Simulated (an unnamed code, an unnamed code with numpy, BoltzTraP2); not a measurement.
# Strain and the band edges of SnSe2, part 2 of 2

Wanted: volume and shear deformation potentials of SnSe2, with elastic constants from the same runs. The cell was relaxed beforehand at this level; its volume lies 18.0 % over that of the starting entry.

unnamed code; DFT PBE, scalar-relativistic, plane waves, PAW.

So far. Step 5 (Strained cell: uniform, -0.5 %): The pressure is 0.44 GPa.

## Step 9: Strained cell: along z, -0.5 % (continued)

From the run's Fermi level; bands 1 to 23 are filled. Levels at the listed points:

```
    k1      k2       k3  band 21 (eV)  band 22 (eV)  band 23 (eV)  band 24 (eV)  band 25 (eV)  band 26 (eV)
   0.5     0.5      0.5        -2.393       -0.9815       -0.7315        0.3505         3.864         4.563
     0     0.5      0.5        -2.393       -0.9815       -0.7315        0.3505         3.864         4.563
   0.5       0      0.5        -2.393       -0.9815       -0.7315        0.3505         3.864         4.563
     0       0        0       -0.8179       -0.4699       -0.4699        0.7434         2.738         4.239
-0.137   0.137   0.1482        -1.335       -0.8156       -0.3359         1.746          3.29         4.233
     0  -0.137   0.1482        -1.335       -0.8156       -0.3359         1.746          3.29         4.233
-0.137       0  -0.1482        -1.335       -0.8156       -0.3359         1.746          3.29         4.233
```

## Step 10: Deformation potentials

Levels of different cells share no zero. Differences between bands need none; single edges are taken against the potential at the nuclei and a deep semicore band.

This step: DFT PBE, scalar-relativistic, plane waves, PAW (unnamed code with numpy post-processing).

This step gave:

```
modulus for uniform scaling (Voigt)     : 24.5 GPa
conduction volume potential             : -0.017 eV, from the deepest semicore band
valence volume potential                : -2.004 eV, from the deepest semicore band
longitudinal constants                  : 84.5, 84.5, 2.9 GPa, along x, y and z of the run's Cartesian frame, ions relaxed
effective acoustic potentials           : 1.73, 2.36 eV, electrons and holes, as the scattering model takes them: the volume part, with a shear part where a uniaxial potential or b and d were obtained; below cubic symmetry the r.m.s. over the strain directions that were run, each counted once
bulk modulus                            : 2.9 GPa
volume deformation potential of the gap : 1.987 eV, dE_gap/dlnV
```

Central differences at +-0.005; hydro per unit volume strain; mean over a degenerate set; potential at the nuclei: smooth potential under a Gaussian of 0.2 Å, mean over atoms; neither reference gives absolute potentials. Deformation, by row:

```
strain        band           point  kx (Å⁻¹)  ky (Å⁻¹)  kz (Å⁻¹)  dE/d(strain), from the electrostatic potential at the nuclei (eV)  the same from the deepest semicore band (eV)  lowest branch less the mean (eV)  highest branch less the mean (eV)
 hydro  conduction               L    -0.811     0.468    -0.448                                                              0.068                                        -0.017                                 -                                  -
 hydro  conduction               Γ         0         0         0                                                             -3.042                                        -3.127                                 -                                  -
 hydro     valence  (0,0.14,-0.15)    -0.222     0.128     0.133                                                             -1.919                                        -2.004                                 -                                  -
    xx  conduction               L    -0.811     0.468    -0.448                                                              1.755                                         1.631                                 -                                  -
    xx  conduction               L         0    -0.937    -0.448                                                             -3.434                                        -3.558                                 -                                  -
    xx  conduction               Γ         0         0         0                                                             -5.334                                        -5.458                                 -                                  -
    xx     valence  (0,0.14,-0.15)    -0.222     0.128     0.133                                                               -1.5                                        -1.624                                 -                                  -
    xx     valence  (0,0.14,-0.15)         0    -0.257     0.133                                                             -5.146                                         -5.27                                 -                                  -
    zz  conduction               L    -0.811     0.468    -0.448                                                              0.139                                          0.12                                 -                                  -
    zz  conduction               Γ         0         0         0                                                              1.537                                         1.518                                 -                                  -
    zz     valence  (0,0.14,-0.15)    -0.222     0.128     0.133                                                             -0.308                                        -0.327                                 -                                  -
```

One per cent more volume, by uniform scaling, moves the gap of 0.69 eV by +20 meV.

## Step 11: Summary of results

```
modulus for uniform scaling (Voigt)     : 24.5 GPa
conduction volume potential             : -0.017 eV, from the deepest semicore band
valence volume potential                : -2.004 eV, from the deepest semicore band
longitudinal constants                  : 84.5, 84.5, 2.9 GPa, along x, y and z of the run's Cartesian frame, ions relaxed
effective acoustic potentials           : 1.73, 2.36 eV, electrons and holes, as the scattering model takes them: the volume part, with a shear part where a uniaxial potential or b and d were obtained; below cubic symmetry the r.m.s. over the strain directions that were run, each counted once
bulk modulus                            : 2.9 GPa
volume deformation potential of the gap : 1.987 eV, dE_gap/dlnV
```

**Reading.** The gap changes by 1.99 eV per unit of uniform volume strain; no pressure coefficient is given, since the simple scheme used here fails for monoclinic and triclinic cells, for very soft cells and where levels near the edge can cross. Uniform shrinking of the cell narrows the gap. Differences between bands need no reference. Shifts of a single edge depend on the reference, and neither one used here is absolute. Spin–orbit coupling is left out, which can shift and split bands of the heavier elements. If the crystal is layered, the relaxed spacing and all that follows from it lack the dispersion forces that bind the layers.

Run time: 5.6 s on 2 threads of Intel Xeon Platinum 8375C at 2.90GHz (Ice Lake), shared host (unnamed code, relaxation of atoms and states at listed k-points, PBE, SnSe2, 3 atoms, k-mesh 6×6×4, cutoff 420 eV).

[Launcher and loader lines and one remark on files are left out of these logs.]

[Logs are printed without paths, hosts, clocks, repeated set-up lines and the standing remarks that a program may print on its own settings, such as how far it seeks lower states.]

[Hosts, paths, dates, database ids (printed as entryN), source tags and the programs' standing remarks are cut or masked in the printed files.]
